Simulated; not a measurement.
## Ir (Fm-3m) as a conductor: channels at the Fermi level

Wanted: the ballistic conductance of Ir (Fm-3m) along low-index directions, as a figure of merit for narrow wires.

Program: an electronic-structure code. Level of theory: plane-wave DFT, PBE, PAW files; ballistic transport by layer matching (Landauer), zero bias. Results are calculated unless marked as measured.

### Step 1. Set-up

Symmetry: Fm-3m, No. 225, cubic system. The conventional cell has a = 3.831 Å, b = 3.831 Å, c = 3.831 Å, α = 90.00°, β = 90.00°, γ = 90.00°. Nearest to Ir lie 12 Ir at 2.71 Å.

Structure file:

```cif
data_structure
_symmetry_space_group_name_H-M 'Fm-3m'
_symmetry_Int_Tables_number 225
_cell_length_a 3.8312
_cell_length_b 3.8312
_cell_length_c 3.8312
_cell_angle_alpha 90.000
_cell_angle_beta 90.000
_cell_angle_gamma 90.000
_cell_volume 56.23
loop_
_atom_site_label
_atom_site_type_symbol
_atom_site_symmetry_multiplicity
_atom_site_Wyckoff_symbol
_atom_site_fract_x
_atom_site_fract_y
_atom_site_fract_z
_atom_site_occupancy
Ir1 Ir 4 a 0.00000 0.00000 0.00000 1
```

### Step 2. Ground state

A single point of the primitive cell comes first: the pressure and the density of states show where the cell and the Fermi level stand, and the states by energy give velocity sums over the whole Fermi surface.

Contents of input.yaml:

```yaml
crystal:
  lattice:
    - [0.0, 1.9156, 1.9156]
    - [1.9156, 0.0, 1.9156]
    - [1.9156, 1.9156, 0.0]
  atoms:
    - { symbol: Ir, position: [0.0, 0.0, 0.0] }
hamiltonian:
  xc: pbe
scf:
  occupations: { method: fermi_dirac, width: 0.05 }
kpoints:
  mp_grid: { grid: [18, 18, 18] }
output:
  states_by_energy: { minimum_broadening: 0.025 }
  dos: { projected: false, e_range: [-8, 6], de: 0.05 }
  forces: true
  stress: true
```

Started as:

```bash
$ dft run input.yaml --threads 2 --pin off --max-ram 4096MiB --backend cpu --events-out ev --progress --plain --runs-dir out
```

Numbers of over 12 decimals in the logs are rounded to 6 here.

What it wrote:

```text
Engine: dft, aarch64-unknown-linux-gnu
Pseudopotentials: kind: paw
Pseudopotential: Ir, paw, valence charge 17, recommended cutoff 420 eV (normal), Ir.paw
Functional definition: PBE
  parameter kappa = 0.804
  parameter beta = 0.066725
  exchange = pbe_x(kappa = kappa, mu = beta*pi^2/3)
  correlation = pbe_c(beta = beta)
Crystal: 1 atoms, lattice volume = 14.059 Å³
Basis set: ecut = 420 eV, 283 PW (Γ), exchange–correlation on 40×40×40 points (8 copies of the dense FFT grid, shifted against one another)
Bands: 13, of which v1, the nominal top of the filled ones, is band 9 counted from 1 (8 counted from 0)
Symmetry: 48 space group operations
Space group: Fm-3m (ITA 225), of the structure as read, at distance tolerance 2.4e-5 Å
k-points: 195 of 5832
Non-local potential: Ir, projectors of the file, l = 0: 3, l = 1: 2, l = 2: 2, l = 3: 1
PAW form: soft (Blöchl's): semilocal exchange-correlation on the pseudo side does not see the compensation charge
PAW one-centre angular grid: Ir, 590 points (default); XC on 64 Gauss nodes
Initial density: superposition of atomic densities (neutral atoms: chi_scale 0, normalization atom), corrected by the library's trained network
Initial wavefunctions: pseudopotential atomic-orbital guess
Functional: x = pbe(κ = 0.804, μ = 0.219515), c = pbe(β = 0.066725)
SCF iter   1: F=—  HF=-11935.298858 eV  |F-HF|=—  |Δ(HF+E_count)|=         —  Δρ=4.01e-3  dr2=3.47e-4  ethr=1.77e-3  ⟨swp⟩=5.1  Hψ=13063  notcnv=0
preconditioner: auto → none  [metal: Δε(μ)=0.013 eV  Ē_g=14.309 eV  σ=0.050 eV  W_gap=0.07  n_scr=0 (ndim 8)  ℏωp=29.7 eV  f_vac=0.000  D(μ)=0.99/eV (n_scr^D=14)]
SCF iter   2: F=—  HF=-11935.299392 eV  |F-HF|=—  |Δ(HF+E_count)|=   5.35e-4  Δρ=2.06e-3  dr2=8.71e-5  ethr=2.04e-6  ⟨swp⟩=2.1  Hψ=5091  notcnv=0
SCF iter   3: F=—  HF=-11935.299675 eV  |F-HF|=—  |Δ(HF+E_count)|=   2.82e-4  Δρ=5.40e-4  dr2=2.21e-5  ethr=5.12e-7  ⟨swp⟩=2.0  Hψ=3428  notcnv=0
SCF iter   4: F=—  HF=-11935.299679 eV  |F-HF|=—  |Δ(HF+E_count)|=   4.13e-6  Δρ=8.40e-5  dr2=8.10e-7  ethr=1.30e-7  ⟨swp⟩=2.3  Hψ=3583  notcnv=0
iter 5 did not close the SCF: its close was put off for the readings that it lacked (scf_convergence_deferred on its scf_iter line)
SCF iter   5: F=-11935.299679 eV  HF=-11935.299679 eV  |F-HF|=1.22e-8  |Δ(HF+E_count)|=   2.28e-7  Δρ=2.12e-5  dr2=3.33e-8  ethr=4.76e-9  ⟨swp⟩=2.4  Hψ=3400  notcnv=0
SCF iter   6: F=-11935.299679 eV  HF=-11935.299679 eV  |F-HF|=1.27e-11  |Δ(HF+E_count)|=   4.70e-9  Δρ=9.21e-7  dr2=3.69e-11  ethr=1.96e-10  ⟨swp⟩=2.2  Hψ=7891  notcnv=0
SCF 1 converged in 6 iterations: F = -11935.299679 eV  dr2 = 3.69e-11
  greatest PAW one-centre occupation: 1.000 electrons in one spin orbital (limit 2), on the Ir atom at site 0 (counted from 0), in its partial waves of l = 0
NSCF: frozen V_eff on 8 k-points
SCF converged after 6 iterations
Free energy (F): -11935.299679 eV
Harris-Foulkes:  -11935.299679 eV  (|F-HF|=1.27e-11)
Internal energy: -11935.291646 eV  (E = F + TS)
E sigma→0 (E₀):  -11935.295662 eV
Entropy (-TS):   -0.008032 eV (-8.032 meV/atom)
Fermi energy:    26.064921 eV
--- Per-component energies (eV) ---
  E_band       = -79.408457
  E_kinetic    = 623.848489
  E_local      = -1056.420084  (includes V_loc(G=0)·N_el)
  E_nonlocal   = 72.619512
  E_hartree    = 406.562618
  E_xc         = -268.374466
  E_vxc        = -300.651476  (∫ρ·V_xc dr)
  E_paw        = -9223.460393  (= ΣΔE_a)
  E_vpaw       = -231.930369  (= ΣTr[D̂ρ^β])
  E_aug_tail   = 0.000053  (compensation charges beyond the density's cutoff)
  E_ewald      = -2490.067375
  E_smearing   = -0.008032  (= −TS)
  E_closure    = 0.000000  (closes the sum)
  Σ components = -11935.299679   (vs F -11935.299679, Δ=0.00e0)
--- Forces (eV/Å), atoms counted from 1 ---
  atom   1  Ir    -0.00000000    -0.00000000    -0.00000000
  max |Σ_I F_I| component: 2.26e-32 eV/Å
--- Stress (GPa, compression-positive) ---
       11.578391      -0.000000      -0.000000
        0.000000      11.578391      -0.000000
       -0.000000       0.000000      11.578391
  P = ⅓ Tr σ = 11.5784 GPa (115.784 kbar)
--- Band table (eV; the first three rows and the last of 195) ---
  k-point 0: bands = [... 5 lower, 22.1045, 22.1045, 22.1045, 24.8260, 24.8260, 39.6140, 45.1618, 45.1618]
  k-point 1: bands = [... 5 lower, 22.0287, 22.1649, 22.1649, 24.7856, 24.7856, 39.8566, 44.5094, 45.3942]
  k-point 2: bands = [... 5 lower, 21.8347, 22.3231, 22.3231, 24.6973, 24.6973, 40.5239, 43.1796, 46.0724]
  k-point 194: bands = [... 5 lower, 20.5970, 21.6648, 24.3060, 27.5488, 34.2676, 34.4222, 35.7083, 39.3809]
```

It took 2 min on 2 threads of Arm Neoverse V1, shared host; peak memory 0.93 GiB; 3.7 min of CPU time.

In the SCF lines HF is the Harris–Foulkes energy and dr2 the Hartree energy of the density residual, in eV; the loop may stop once dr2 is under the threshold and the program's other checks hold. Hψ counts applications of the Hamiltonian.

Numbers from this step:

```yaml
free_energy: -11935.2997 eV
energy_at_zero_smearing: -11935.2957 eV
fermi_energy: 26.06 eV
pressure: 11.58 GPa
```

The density of states has structure finer than the step of the table below, so its rows give means over 0.5 eV, whole bins alone (the curve runs from -8 to 6 eV). Peaks (eV: height): -7.05: 1.29, -5.50: 1.26, -3.45: 2.17, -2.85: 1.32, -1.75: 1.48, 0.75: 1.60.

Cut short of the highest computed levels, where the bands run out. The density of states by energy, zero at the Fermi level; means over each step:

energy (eV), density of states (states/eV a cell) and a bar from the least value:
```
     -7.5       0.93 ###############
     -7.0       1.23 #####################
     -6.5       1.13 ###################
     -6.0       0.80 ############
     -5.5       1.09 ##################
     -5.0       1.06 #################
     -4.5       1.27 ######################
     -4.0       1.53 ###########################
     -3.5       1.66 ##############################
     -3.0       1.06 #################
     -2.5       0.89 ##############
     -2.0       1.14 ###################
     -1.5       1.06 #################
     -1.0       0.88 ##############
     -0.5       0.84 #############
      0.0       0.92 ##############
      0.5       1.37 ########################
      1.0       1.11 ##################
      1.5       0.42 ####
      2.0       0.27 #
      2.5       0.27 #
      3.0       0.27 #
      3.5       0.27 #
      4.0       0.27 #
      4.5       0.26 #
      5.0       0.25 
      5.5       0.23
```

The pressure of 12 GPa shows that this functional would expand the cell, by an amount that the stiffness sets; the lattice is kept as given.

### Step 3. Current along the normal of (100)

The cell is set up so that its first two vectors span the (100) plane. A perfect crystal passes every channel, so the count of right-moving states at the Fermi level is the result. The mesh across the current, 34×34, is finer than the density's, because channels open and close sharply across the zone. Energies from -1 to 1 eV in steps of 0.036 eV cover the slope of the Fermi function at 300 K, so the program can form a conductance.

System of this step: Ir. It takes space group Fm-3m (No. 225, cubic). The conventional cell has a = 3.831 Å, b = 3.831 Å, c = 3.831 Å, α = 90.00°, β = 90.00°, γ = 90.00°. Nearest to Ir lie 12 Ir at 2.71 Å. built on the (1 0 0) plane.

Contents of input.yaml:

```yaml
crystal:
  lattice:
    - [2.7090675001, 0.0, 0.0]
    - [0.0, 2.7090675001, 0.0]
    - [0.0, 0.0, 3.8312]
  atoms:
    - { symbol: Ir, position: [0.0, 0.0, 0.0] }
    - { symbol: Ir, position: [0.5, 0.5, 0.5] }
hamiltonian:
  xc: pbe
scf:
  occupations: { method: fermi_dirac, width: 0.05 }
kpoints:
  mp_grid: { grid: [15, 15, 10] }
output:
  transmission: { leads: [[0, 0]], kmesh: [34, 34], e_range: [-1.0, 1.0], de: 0.036 }
```

What it wrote:

```text
[...]
Crystal: 2 atoms, lattice volume = 28.117 Å³
Basis set: ecut = 420 eV, 537 PW (Γ)
Bands: 21, of which v1, the nominal top of the filled ones, is band 17 counted from 1 (16 counted from 0)
Symmetry: 32 space group operations
[...]
k-points: 216 of 2250
[...]
SCF iter   1: F=—  HF=-23870.596118 eV  |F-HF|=—  |Δ(HF+E_count)|=         —  Δρ=4.11e-3  dr2=6.83e-4  ethr=1.77e-3  ⟨swp⟩=4.8  Hψ=17757  notcnv=0
[...]
SCF iter   6: F=-23870.599134 eV  HF=-23870.599134 eV  |F-HF|=2.91e-11  |Δ(HF+E_count)|=   3.54e-9  Δρ=1.38e-6  dr2=2.19e-10  ethr=2.74e-11  ⟨swp⟩=1.0  Hψ=13371  notcnv=0
SCF 1 converged in 6 iterations: F = -23870.599134 eV  dr2 = 2.19e-10
[...]
transmission: 126 of 1197 steps passed
transmission: 245 of 1197 steps passed
[...]
transmission: 1197 of 1197 steps passed
SCF converged after 6 iterations
Free energy (F): -23870.599134 eV
[...]
Internal energy: -23870.584488 eV  (E = F + TS)
E sigma→0 (E₀):  -23870.591811 eV
Entropy (-TS):   -0.014646 eV (-7.323 meV/atom)
Fermi energy:    26.038213 eV
[...]
--- Band table (eV; the first three rows and the last of 216) ---
  k-point 0: bands = [... 13 lower, 22.1032, 24.8224, 24.8225, 26.9164, 27.5407, 27.5407, 27.7064, 36.6535]
  k-point 1: bands = [... 13 lower, 22.1877, 24.6872, 24.8669, 26.8565, 27.0781, 27.2891, 27.2891, 37.4781]
  k-point 2: bands = [... 13 lower, 22.4395, 24.3104, 24.9974, 25.6951, 26.6434, 26.6434, 26.6858, 39.0263]
  k-point 215: bands = [... 13 lower, 21.1088, 24.2283, 24.2283, 27.4224, 27.4224, 33.5500, 33.5500, 35.2752]
--- Transmission ---
  basis      : 69 plane waves across, 7 finite elements along
  points     : 171, standing for a mesh of 34 x 34
  filling    : by the input's occupations and mesh, since the crystals that have channels conduct as metals do. If one of these is a semiconductor, that mesh has misplaced its level
  energies   : 56 from -1.000000 to 0.980000 eV about the Fermi level, 0.036000 eV apart; the leads are filled to 0.000000 eV, and channels, transmission and decay are at 0.008000 eV
  crystal 0  : Ir2, at the sites [0, 0], period 3.8312 Å: whole cells are its period
    offset         : up to 0.0000 Å between an atom of the period and one for which it stands
    filled         : 24.4 meV over the level at which it is neutral
    channels       : 1.951557e0 a spin
    conductance    : 2.0523e15 S/m² at 300 K; may be off by some 0.0 % by where its bands' edges are placed, 4.5 % from the k-mesh, 0.7 % from the distance to neutral
    slowest decay  : 0.0120 /Å at (0.4412, 0.2941)
```

The job ended after 6.8 min (2 threads; peak memory 0.36 GiB).

Numbers from this step:

| Quantity | Value |
| --- | --- |
| free energy | -23870.5991 eV |
| energy at zero smearing | -23870.5918 eV |
| Fermi energy | 26.04 eV |
| cell area | 7.339 Å² |
| ballistic conductance of the lead | 2.05e15 S/m² |
| estimated errors of the lead's conductance | 0, 4.5, 0.7 % (band edges, k-mesh, distance from neutral) |
| lead conductance per cell | 1.944 G₀ |

Per spin. The open channels, zone mean, lead by energy, zero at the Fermi level:

energy (eV), open channels, zone mean, lead and a bar from the least value:
```
   -1.000       1.76 #
   -0.928       1.76 #
   -0.856       1.81 ###
   -0.784       1.81 ###
   -0.712       1.82 ###
   -0.676       1.82 ###
   -0.604       1.77 #
   -0.532       1.75 
   -0.460       1.80 ##
   -0.388       1.87 #####
   -0.316       1.88 ######
   -0.244       1.88 ######
   -0.172       1.89 #######
   -0.100       1.87 ######
   -0.028       1.92 ########
    0.008       1.95 #########
    0.080       2.00 ###########
    0.152       2.08 ###############
    0.224       2.06 ##############
    0.296       2.09 ###############
    0.368       2.25 ######################
    0.440       2.26 #######################
    0.512       2.24 ######################
    0.584       2.38 ############################
    0.656       2.43 ##############################
    0.692       2.40 #############################
    0.764       2.36 ###########################
    0.836       2.23 #####################
    0.908       1.96 #########
    0.980       1.74
```

Open channels over k1 and k2. At 0.0080 eV from the Fermi level.

Ten even steps from '_' (0.00) to '@' (4.00), each cell a mean:
```
@@@@@@##++++==____::::==++++++++++++++++++++++==::::____==++++##@@@@
**%%##++==--::::::::::::--++++++++++++++++++--::::::::::::--==++##%%
======--::::++++++++++++++++--++++##++++--++++++++++++++++::::--====
====::::**::::::::::::::::********##********::::::::::::::::**::::==
____..::##::::--======================================--::::##::..__
__::::::##::::++++++++++++++++++++++++++++++++++++++++++::::##::::::
++--::::##::::++++++++++++++++++++++++++++++++++++++++++::::##::::--
======--##::--==============++++######++++==============--::##--====
++++++++**::##++++++++++++**##############**++++++++++++##::**++++++
============##==========++####%%@@@@@@%%####++==========##==========
++++++++++%%##++++++++++######@@@@@@@@@@######++++++++++##%%++++++++
++++++++++++##++++++++++**####@@@@@@@@@@####**++++++++++##++++++++++
========++--##============######%%%%%%######============##--++======
======--##::++==============****######****==============++::##--====
====--::##::::==================++++++==================::::##::--==
::::::::##::::==========================================::::##::::::
____::::##::::==++++++++++++++++++++++++++++++++++++++==::::##::::__
::::..::##::::::----------******************----------::::::##::..::
======----::--------------==--++++%%++++--==--------------::----====
==****==--::==============**==============**==============::--==****
@@@@%%##====--__..::::--======================--::::..__--====##%%@@
@@@@@@++======______==============================______======++@@@@
```
Columns: k1 (b1) from -0.5 to 0.471; rows upwards: k2 (b2) from -0.5 to 0.471.

K parallel (0, 0); listed up to 1.5 Å⁻¹. The Im kz of the slowest decaying states by energy, zero at the Fermi level:

```
energy (eV)  decay 1 (Å⁻¹)  decay 2 (Å⁻¹)  decay 3 (Å⁻¹)
     -1.000          0.203          0.652              -
     -0.892          0.247          0.659              -
     -0.820          0.272          0.663              -
     -0.712          0.305          0.670              -
     -0.640          0.325          0.674              -
     -0.532          0.352          0.680              -
     -0.424          0.377          0.685              -
     -0.352          0.392          0.689              -
     -0.244          0.414          0.694              -
     -0.136          0.434          0.699              -
     -0.064          0.447          0.702              -
      0.008          0.459          0.705              -
      0.044          0.465          0.707              -
      0.116          0.477          0.710              -
      0.224          0.494          0.714              -
      0.332          0.510          0.718              -
      0.404          0.520          0.720              -
      0.512          0.535          0.724              -
      0.620          0.550          0.727              -
      0.692          0.559          0.730              -
      0.800          0.572          0.733              -
      0.872          0.581          0.735              -
      0.980          0.210          0.594          0.737
```

The program's largest error estimate for it is 4.5 %, from the k-mesh.

By hand: G/A = G0 N/A = 7.748×10⁻⁵ S × 1.944 / 7.339×10⁻²⁰ m² = 2.05×10¹⁵ S/m², with N the thermal mean of the channels per spin.

(Part 1 of 4 ends here.)

[Logs are printed without paths, hosts, clocks, repeated set-up lines and the standing remarks that a program may print on its own settings, such as how far it seeks lower states.]

[Hosts, paths, dates, database ids (printed as entryN), source tags and the programs' standing remarks are cut or masked in the printed files.]
